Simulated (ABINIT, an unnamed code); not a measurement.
# CsHgF3 (Pm-3m): the self-energy step of ABINIT by different routes

Which options change the time, and which the result? The test case is CsHgF3 (Pm-3m).

Calculated with ABINIT 10.8.3; LDA and many-body steps on it, plane waves.

## (1) The starting structure

It takes space group Pm-3m (No. 221, cubic). The conventional cell has a = 4.570 Å, b = 4.570 Å, c = 4.570 Å, α = 90.00°, β = 90.00°, γ = 90.00°. Nearest to Cs lie 12 F at 3.23 Å. Nearest to Hg lie 6 F at 2.29 Å. Nearest to F lie 2 Hg at 2.29 Å and 4 Cs at 3.23 Å. Farther neighbours and most contacts between anions are not listed.

The cell and positions come from the Crystallography Open Database and are kept as given unless a step says otherwise. Spin-orbit coupling is left out unless a step names it.

## (2) Base

This step: ABINIT 10.8.3; G0W0 on LDA, plane waves, norm-conserving pseudopotentials.

The self-energy is evaluated for the states that the input lists, and the levels follow from it, in one-shot runs by the linearised quasiparticle equation.

run.abi

```
acell 3*1.0 Angstrom
rprim 
  4.570000000000 0.000000000000 0.000000000000
  0.000000000000 4.570000000000 0.000000000000
  0.000000000000 0.000000000000 4.570000000000
ntypat 3
znucl 55 80 9
natom 5
typat 1 2 3 3 3
xred 
  0.000000000000 0.000000000000 0.000000000000
  0.500000000000 0.500000000000 0.500000000000
  0.000000000000 0.500000000000 0.500000000000
  0.500000000000 0.000000000000 0.500000000000
  0.500000000000 0.500000000000 0.000000000000
pp_dirpath "pseudos"
pseudos "Cs.upf, Hg.upf, F.upf"
ecut 36
ngkpt 2 2 2
nshiftk 1
shiftk 0 0 0
kptopt 1
chksymbreak 0
istwfk *1
occopt 1
irdwfk 1
optdriver 4
nband 97
gwcalctyp 0
ecutsigx 36
symsigma 1
nkptgw 2
kptgw 
  0.5000000000 0.5000000000 0.0000000000
  0.0000000000 0.0000000000 0.0000000000
bdgw 
  23 27
  23 28
ecuteps 4.5
irdscr 1
ppmodel 1
indata_prefix "in"
outdata_prefix "out"
tmpdata_prefix "tmp"
```

On the command line:

```sh
> OMP_NUM_THREADS=1 mpirun -n 56 abinit run.abi > log
```

What it wrote:

```text
.Version 10.8.3 of ABINIT. v10.8.2 released Aug 2026.

 Symmetries : space group Pm -3 m (#221); Bravais cP (primitive cubic)
[... echo of the input left out ...]
== DATASET  1 ==================================================================
-   mpi_nproc: 56, omp_nthreads: 1 (-1 if OMP is not activated)

--- !DatasetInfo
iteration_state: {dtset: 1, }
dimensions: {natom: 5, nkpt: 4, mband: 97, nsppol: 1, nspinor: 1, nspden: 1, mpw: 6704, }
cutoff_energies: {ecut:  36.0, pawecutdg:  -1.0, }
electrons: {nelect:   5.00000000E+01, charge:   0.00000000E+00, occopt:   1.00000000E+00, tsmear:   1.00000000E-02, }

 SIGMA: Calculation of the GW corrections

 Based on a program developped by R.W. Godby, V. Olevano, G. Onida, and L. Reining.
 Incorporated in ABINIT by V. Olevano, G.-M. Rignanese, and M. Torrent.
.Using double precision arithmetic ; gwpc =  8

[... cell and pseudopotentials left out ...]
--------------------------------------------------------------------------------

 ==== K-mesh for the wavefunctions ====
 Number of points in the irreducible wedge :     4
[... list of points left out ...]
 Together with 48 symmetry operations and time-reversal symmetry
 yields     8 points in the full Brillouin Zone.

 ==== Q-mesh for screening function ====
 Number of points in the irreducible wedge :     4
[... list of points left out ...]
 Together with 48 symmetry operations and time-reversal symmetry
 yields     8 points in the full Brillouin Zone.

 vcoul_init : cutoff-mode = AUXILIARY_FUNCTION
 q-points for optical limit:   1
     1)      0.000010    0.000020    0.000030
 setmesh: FFT mesh size selected  =    48x   48x   48
          total number of points  =       110592

 Number of electrons calculated from density =   50.0000; Expected =   50.0000
 average of density, n =  0.077629
 r_s =    1.4542
 omega_plasma =   26.8762 [eV]

 === KS Band Gaps ===
  >>>> For spin  1
   Minimum direct gap =   2.5823 [eV], located at k-point      :   0.0000  0.0000  0.0000
   Fundamental gap    =   0.4452 [eV], Top of valence bands at :   0.5000  0.5000  0.5000
                                       Bottom of conduction at :   0.0000  0.0000  0.0000
 SIGMA fundamental parameters:
 PLASMON POLE MODEL  1
 number of plane-waves for SigmaX                 6667
 number of plane-waves for SigmaC and W            305
 number of plane-waves for wavefunctions          6667
 number of bands                                    97
 number of independent spin polarizations            1
 number of spinorial components                      1
 number of k-points in IBZ                           4
 number of q-points in IBZ                           4
 number of symmetry operations                      48
 number of k-points in BZ                            8
 number of q-points in BZ                            8
 number of frequencies for dSigma/dE                 9
 frequency step for dSigma/dE [eV]                0.25
 number of omega for Sigma on real axis              0
 max omega for Sigma on real axis  [eV]           0.00
 zcut for avoiding poles [eV]                     0.10

 EPSILON^-1 parameters (SCR file):
 dimension of the eps^-1 matrix on file            305
 dimension of the eps^-1 matrix used               305
 number of plane-waves for wavefunctions          6667
 number of bands                                    97
 number of q-points in IBZ                           4
 number of frequencies                               2
 number of real frequencies                          1
 number of imag frequencies                          1

 matrix elements of self-energy operator (all in [eV])

 Perturbative Calculation

--- !SelfEnergy_ee
iteration_state: {dtset: 1, }
kpoint     : [   0.500,    0.500,    0.000, ]
spin       : 1
KS_gap     :    4.095
QP_gap     :    6.255
Delta_QP_KS:    2.159
data: !SigmaeeData |
     Band     E0 <VxcDFT>   SigX SigC(E0)      Z dSigC/dE  Sig(E)    E-E0       E
       23   0.449 -22.195 -29.534   6.162   0.770  -0.298 -23.101  -0.906  -0.457
       24   0.449 -22.195 -29.534   6.162   0.770  -0.298 -23.101  -0.906  -0.457
       25   2.484 -24.708 -29.992   4.918   0.791  -0.263 -24.998  -0.290   2.194
[...]
--- !SelfEnergy_ee
iteration_state: {dtset: 1, }
kpoint     : [   0.000,    0.000,    0.000, ]
spin       : 1
KS_gap     :    2.582
QP_gap     :    5.076
Delta_QP_KS:    2.494
data: !SigmaeeData |
     Band     E0 <VxcDFT>   SigX SigC(E0)      Z dSigC/dE  Sig(E)    E-E0       E
[...]
27   8.932  -8.337  -3.578  -3.151   0.868  -0.151  -6.941   1.396  10.328
       28   8.932  -8.337  -3.578  -3.151   0.868  -0.151  -6.941   1.396  10.328

== END DATASET(S) ==============================================================
================================================================================

 -outvars: echo values of variables after computation  --------
           etotal      0.0000000000E+00
            nband          97
             nkpt           4
          spgroup         221
 [... the other variables as echoed above ...]

 Calculation completed.
```

Elapsed: 7.2 s, on 56 MPI ranks of Arm Neoverse N1, host not shared; peak memory 8.2 GiB; 6.4 min of CPU time.

This step gave:

| Quantity | Value |
| --- | --- |
| G0W0 gap on the points computed | 2.301 eV |
| starting gap on the mesh | 0.4452 eV |
| k of the valence top | 0.5, 0.5, 0 |
| k of the conduction bottom | 0, 0, 0 |
| Z at the valence top | 0.791 |
| Z at the conduction bottom | 0.842 |
| least direct G0W0 gap on the computed points | 5.076 eV |

The gap on the mesh goes from 0.45 eV to 2.30 eV, a correction of +1.86 eV.

## (3) Ranks (16 × 1)

run.abi is that of step 2.

On the command line:

```sh
> OMP_NUM_THREADS=1 mpirun -n 16 abinit run.abi > log
```

What it wrote:

```text
.Version 10.8.3 of ABINIT. v10.8.2 released Aug 2026.

 Symmetries : space group Pm -3 m (#221); Bravais cP (primitive cubic)
[... echo of the input left out ...]
== DATASET  1 ==================================================================
-   mpi_nproc: 16, omp_nthreads: 1 (-1 if OMP is not activated)

--- !DatasetInfo
iteration_state: {dtset: 1, }
dimensions: {natom: 5, nkpt: 4, mband: 97, nsppol: 1, nspinor: 1, nspden: 1, mpw: 6704, }
cutoff_energies: {ecut:  36.0, pawecutdg:  -1.0, }
[...]
Band     E0 <VxcDFT>   SigX SigC(E0)      Z dSigC/dE  Sig(E)    E-E0       E
[...]
27   8.932  -8.337  -3.578  -3.151   0.868  -0.151  -6.941   1.396  10.328
       28   8.932  -8.337  -3.578  -3.151   0.868  -0.151  -6.941   1.396  10.328

== END DATASET(S) ==============================================================
================================================================================

 -outvars: echo values of variables after computation  --------
           etotal      0.0000000000E+00
            nband          97
             nkpt           4
          spgroup         221
 [... the other variables as echoed above ...]

 Calculation completed.
```

It took 8.7 s on 16 MPI ranks; peak memory 2.7 GiB.

Numbers from this step:

```
G0W0 gap on the points computed              : 2.301 eV
starting gap on the mesh                     : 0.4452 eV
k of the valence top                         : 0.5, 0.5, 0
k of the conduction bottom                   : 0, 0, 0
least direct G0W0 gap on the computed points : 5.076 eV
```

Against G0W0 in ABINIT (2×2×2 mesh, 97 bands, screening to 122.5 eV, Godby-Needs plasmon pole), the gap moves by +0.000 eV.

## (4) Ranks (8 × 1)

run.abi is that of step 3.

On the command line:

```sh
> OMP_NUM_THREADS=1 mpirun -n 8 abinit run.abi > log
```

What it wrote:

```text
.Version 10.8.3 of ABINIT. v10.8.2 released Aug 2026.

 Symmetries : space group Pm -3 m (#221); Bravais cP (primitive cubic)
[... echo of the input left out ...]
== DATASET  1 ==================================================================
-   mpi_nproc: 8, omp_nthreads: 1 (-1 if OMP is not activated)

--- !DatasetInfo
iteration_state: {dtset: 1, }
dimensions: {natom: 5, nkpt: 4, mband: 97, nsppol: 1, nspinor: 1, nspden: 1, mpw: 6704, }
cutoff_energies: {ecut:  36.0, pawecutdg:  -1.0, }
[...]
Band     E0 <VxcDFT>   SigX SigC(E0)      Z dSigC/dE  Sig(E)    E-E0       E
[...]
27   8.932  -8.337  -3.578  -3.151   0.868  -0.151  -6.941   1.396  10.328
       28   8.932  -8.337  -3.578  -3.151   0.868  -0.151  -6.941   1.396  10.328

== END DATASET(S) ==============================================================
================================================================================

 -outvars: echo values of variables after computation  --------
           etotal      0.0000000000E+00
            nband          97
             nkpt           4
          spgroup         221
 [... the other variables as echoed above ...]

 Calculation completed.
```

The job ended after 11 s (8 MPI ranks; peak memory 1.4 GiB).

This step gave:

```
G0W0 gap on the points computed              : 2.301 eV
starting gap on the mesh                     : 0.4452 eV
k of the valence top                         : 0.5, 0.5, 0
k of the conduction bottom                   : 0, 0, 0
least direct G0W0 gap on the computed points : 5.076 eV
```

Against G0W0 in ABINIT (2×2×2 mesh, 97 bands, screening to 122.5 eV, Godby-Needs plasmon pole), the gap moves by +0.000 eV.

## (5) Ranks (4 × 1)

run.abi is that of step 4.

On the command line:

```sh
> OMP_NUM_THREADS=1 mpirun -n 4 abinit run.abi > log
```

What it wrote:

```text
.Version 10.8.3 of ABINIT. v10.8.2 released Aug 2026.

 Symmetries : space group Pm -3 m (#221); Bravais cP (primitive cubic)
[... echo of the input left out ...]
== DATASET  1 ==================================================================
-   mpi_nproc: 4, omp_nthreads: 1 (-1 if OMP is not activated)

--- !DatasetInfo
iteration_state: {dtset: 1, }
dimensions: {natom: 5, nkpt: 4, mband: 97, nsppol: 1, nspinor: 1, nspden: 1, mpw: 6704, }
cutoff_energies: {ecut:  36.0, pawecutdg:  -1.0, }
[...]
Band     E0 <VxcDFT>   SigX SigC(E0)      Z dSigC/dE  Sig(E)    E-E0       E
[...]
27   8.932  -8.337  -3.578  -3.151   0.868  -0.151  -6.941   1.396  10.328
       28   8.932  -8.337  -3.578  -3.151   0.868  -0.151  -6.941   1.396  10.328

== END DATASET(S) ==============================================================
================================================================================

 -outvars: echo values of variables after computation  --------
           etotal      0.0000000000E+00
            nband          97
             nkpt           4
          spgroup         221
 [... the other variables as echoed above ...]

 Calculation completed.
```

It took 17 s on 4 MPI ranks; peak memory 0.92 GiB; 66 s of CPU time.

Numbers from this step:

```
G0W0 gap on the points computed              : 2.301 eV
starting gap on the mesh                     : 0.4452 eV
k of the valence top                         : 0.5, 0.5, 0
k of the conduction bottom                   : 0, 0, 0
least direct G0W0 gap on the computed points : 5.076 eV
```

Against G0W0 in ABINIT (2×2×2 mesh, 97 bands, screening to 122.5 eV, Godby-Needs plasmon pole), the gap moves by +0.000 eV.

## (6) Ranks (2 × 1)

run.abi is that of step 5.

On the command line:

```sh
> OMP_NUM_THREADS=1 mpirun -n 2 abinit run.abi > log
```

What it wrote:

```text
.Version 10.8.3 of ABINIT. v10.8.2 released Aug 2026.

 Symmetries : space group Pm -3 m (#221); Bravais cP (primitive cubic)
[... echo of the input left out ...]
== DATASET  1 ==================================================================
-   mpi_nproc: 2, omp_nthreads: 1 (-1 if OMP is not activated)

--- !DatasetInfo
iteration_state: {dtset: 1, }
dimensions: {natom: 5, nkpt: 4, mband: 97, nsppol: 1, nspinor: 1, nspden: 1, mpw: 6704, }
cutoff_energies: {ecut:  36.0, pawecutdg:  -1.0, }
[...]
Band     E0 <VxcDFT>   SigX SigC(E0)      Z dSigC/dE  Sig(E)    E-E0       E
[...]
27   8.932  -8.337  -3.578  -3.151   0.868  -0.151  -6.941   1.396  10.328
       28   8.932  -8.337  -3.578  -3.151   0.868  -0.151  -6.941   1.396  10.328

== END DATASET(S) ==============================================================
================================================================================

 -outvars: echo values of variables after computation  --------
           etotal      0.0000000000E+00
            nband          97
             nkpt           4
          spgroup         221
 [... the other variables as echoed above ...]

 Calculation completed.
```

Run time: 27 s. Hardware: 2 MPI ranks; peak memory 0.54 GiB; 54 s of CPU time.

This step gave:

| Quantity | Value |
| --- | --- |
| G0W0 gap on the points computed | 2.301 eV |
| starting gap on the mesh | 0.4452 eV |
| k of the valence top | 0.5, 0.5, 0 |
| k of the conduction bottom | 0, 0, 0 |
| least direct G0W0 gap on the computed points | 5.076 eV |

Against G0W0 in ABINIT (2×2×2 mesh, 97 bands, screening to 122.5 eV, Godby-Needs plasmon pole), the gap moves by +0.000 eV.

## (7) Ranks (1 × 1)

run.abi is that of step 6.

On the command line:

```sh
> OMP_NUM_THREADS=1 abinit run.abi > log
```

What it wrote:

```text
.Version 10.8.3 of ABINIT. v10.8.2 released Aug 2026.

 Symmetries : space group Pm -3 m (#221); Bravais cP (primitive cubic)
[... echo of the input left out ...]
== DATASET  1 ==================================================================
-   mpi_nproc: 1, omp_nthreads: 1 (-1 if OMP is not activated)

--- !DatasetInfo
iteration_state: {dtset: 1, }
dimensions: {natom: 5, nkpt: 4, mband: 97, nsppol: 1, nspinor: 1, nspden: 1, mpw: 6704, }
cutoff_energies: {ecut:  36.0, pawecutdg:  -1.0, }
[...]
Band     E0 <VxcDFT>   SigX SigC(E0)      Z dSigC/dE  Sig(E)    E-E0       E
[...]
27   8.932  -8.337  -3.578  -3.151   0.868  -0.151  -6.941   1.396  10.328
       28   8.932  -8.337  -3.578  -3.151   0.868  -0.151  -6.941   1.396  10.328

== END DATASET(S) ==============================================================
================================================================================

 -outvars: echo values of variables after computation  --------
           etotal      0.0000000000E+00
            nband          97
             nkpt           4
          spgroup         221
 [... the other variables as echoed above ...]

 Calculation completed.
```

Wall time 49 s (1 MPI rank); peak memory 0.37 GiB.

Numbers from this step:

- G0W0 gap on the points computed: 2.301 eV
- starting gap on the mesh: 0.4452 eV
- k of the valence top: 0.5, 0.5, 0
- k of the conduction bottom: 0, 0, 0
- least direct G0W0 gap on the computed points: 5.076 eV

Against G0W0 in ABINIT (2×2×2 mesh, 97 bands, screening to 122.5 eV, Godby-Needs plasmon pole), the gap moves by +0.000 eV.

## (8) Threads in place of ranks (14 × 4)

run.abi is that of step 7.

On the command line:

```sh
> OMP_NUM_THREADS=4 mpirun -n 14 abinit run.abi > log
```

What it wrote:

```text
.Version 10.8.3 of ABINIT. v10.8.2 released Aug 2026.

 Symmetries : space group Pm -3 m (#221); Bravais cP (primitive cubic)
[... echo of the input left out ...]
== DATASET  1 ==================================================================
-   mpi_nproc: 14, omp_nthreads: 4 (-1 if OMP is not activated)

--- !DatasetInfo
iteration_state: {dtset: 1, }
dimensions: {natom: 5, nkpt: 4, mband: 97, nsppol: 1, nspinor: 1, nspden: 1, mpw: 6704, }
cutoff_energies: {ecut:  36.0, pawecutdg:  -1.0, }
[...]
Band     E0 <VxcDFT>   SigX SigC(E0)      Z dSigC/dE  Sig(E)    E-E0       E
[...]
27   8.932  -8.337  -3.578  -3.151   0.868  -0.151  -6.941   1.396  10.328
       28   8.932  -8.337  -3.578  -3.151   0.868  -0.151  -6.941   1.396  10.328

== END DATASET(S) ==============================================================
================================================================================

 -outvars: echo values of variables after computation  --------
           etotal      0.0000000000E+00
            nband          97
             nkpt           4
          spgroup         221
 [... the other variables as echoed above ...]

 Calculation completed.
```

The job ended after 6.8 s (14 MPI ranks; peak memory 2.4 GiB).

This step gave:

```yaml
g0w0_gap_on_the_points_computed: 2.301 eV
starting_gap_on_the_mesh: 0.4452 eV
k_of_the_valence_top: 0.5, 0.5, 0
k_of_the_conduction_bottom: 0, 0, 0
least_direct_g0w0_gap_on_the_computed_points: 5.076 eV
```

Against G0W0 in ABINIT (2×2×2 mesh, 97 bands, screening to 122.5 eV, Godby-Needs plasmon pole), the gap moves by +0.000 eV.

## (9) No symmetry

run.abi, as its differences from that of step 8:

```diff
@@ -30,3 +30,3 @@
 ecutsigx 36
-symsigma 1
+symsigma 0
 nkptgw 2
```

On the command line:

```sh
> OMP_NUM_THREADS=1 mpirun -n 56 abinit run.abi > log
```

What it wrote:

```text
.Version 10.8.3 of ABINIT. v10.8.2 released Aug 2026.

 Symmetries : space group Pm -3 m (#221); Bravais cP (primitive cubic)
[... echo of the input left out ...]
== DATASET  1 ==================================================================
-   mpi_nproc: 56, omp_nthreads: 1 (-1 if OMP is not activated)

--- !DatasetInfo
iteration_state: {dtset: 1, }
dimensions: {natom: 5, nkpt: 4, mband: 97, nsppol: 1, nspinor: 1, nspden: 1, mpw: 6704, }
cutoff_energies: {ecut:  36.0, pawecutdg:  -1.0, }
[...]
Band     E0 <VxcDFT>   SigX SigC(E0)      Z dSigC/dE  Sig(E)    E-E0       E
[...]
27   8.932  -8.337  -3.578  -3.151   0.868  -0.151  -6.941   1.396  10.328
       28   8.932  -8.337  -3.578  -3.151   0.868  -0.151  -6.941   1.396  10.328

== END DATASET(S) ==============================================================
================================================================================

 -outvars: echo values of variables after computation  --------
           etotal      0.0000000000E+00
            nband          97
             nkpt           4
          spgroup         221
 [... the other variables as echoed above ...]

 Calculation completed.
```

It took 7.9 s on 56 MPI ranks; peak memory 8.2 GiB.

This step gave:

```
G0W0 gap on the points computed              : 2.301 eV
starting gap on the mesh                     : 0.4452 eV
k of the valence top                         : 0.5, 0.5, 0
k of the conduction bottom                   : 0, 0, 0
least direct G0W0 gap on the computed points : 5.075 eV
```

Against G0W0 in ABINIT (2×2×2 mesh, 97 bands, screening to 122.5 eV, Godby-Needs plasmon pole), the gap moves by +0.000 eV.

(Continued in part 2 of 2.)

[Paths, hosts, dates, memory and timing lines, banners, echoed tables and standing remarks are left out of the program output.]

[Logs are printed without paths, hosts, clocks, repeated set-up lines and the standing remarks that a program may print on its own settings, such as how far it seeks lower states.]

[Runs of the session that timed out or met a known fault of the program may be left out.]

[Hosts, paths, dates, database ids (printed as entryN), source tags and the programs' standing remarks are cut or masked in the printed files.]

[G0W0 gaps are taken among the corrected bands and points alone; a level outside them can change the order at an edge.]

[Where the unnamed code stands beside ABINIT at settings called matched, ABINIT's density can come from a denser mesh and the files from another edition; pairs whose starting gaps differed by over 0.03 eV were left out, so agreement reads better than it is.]
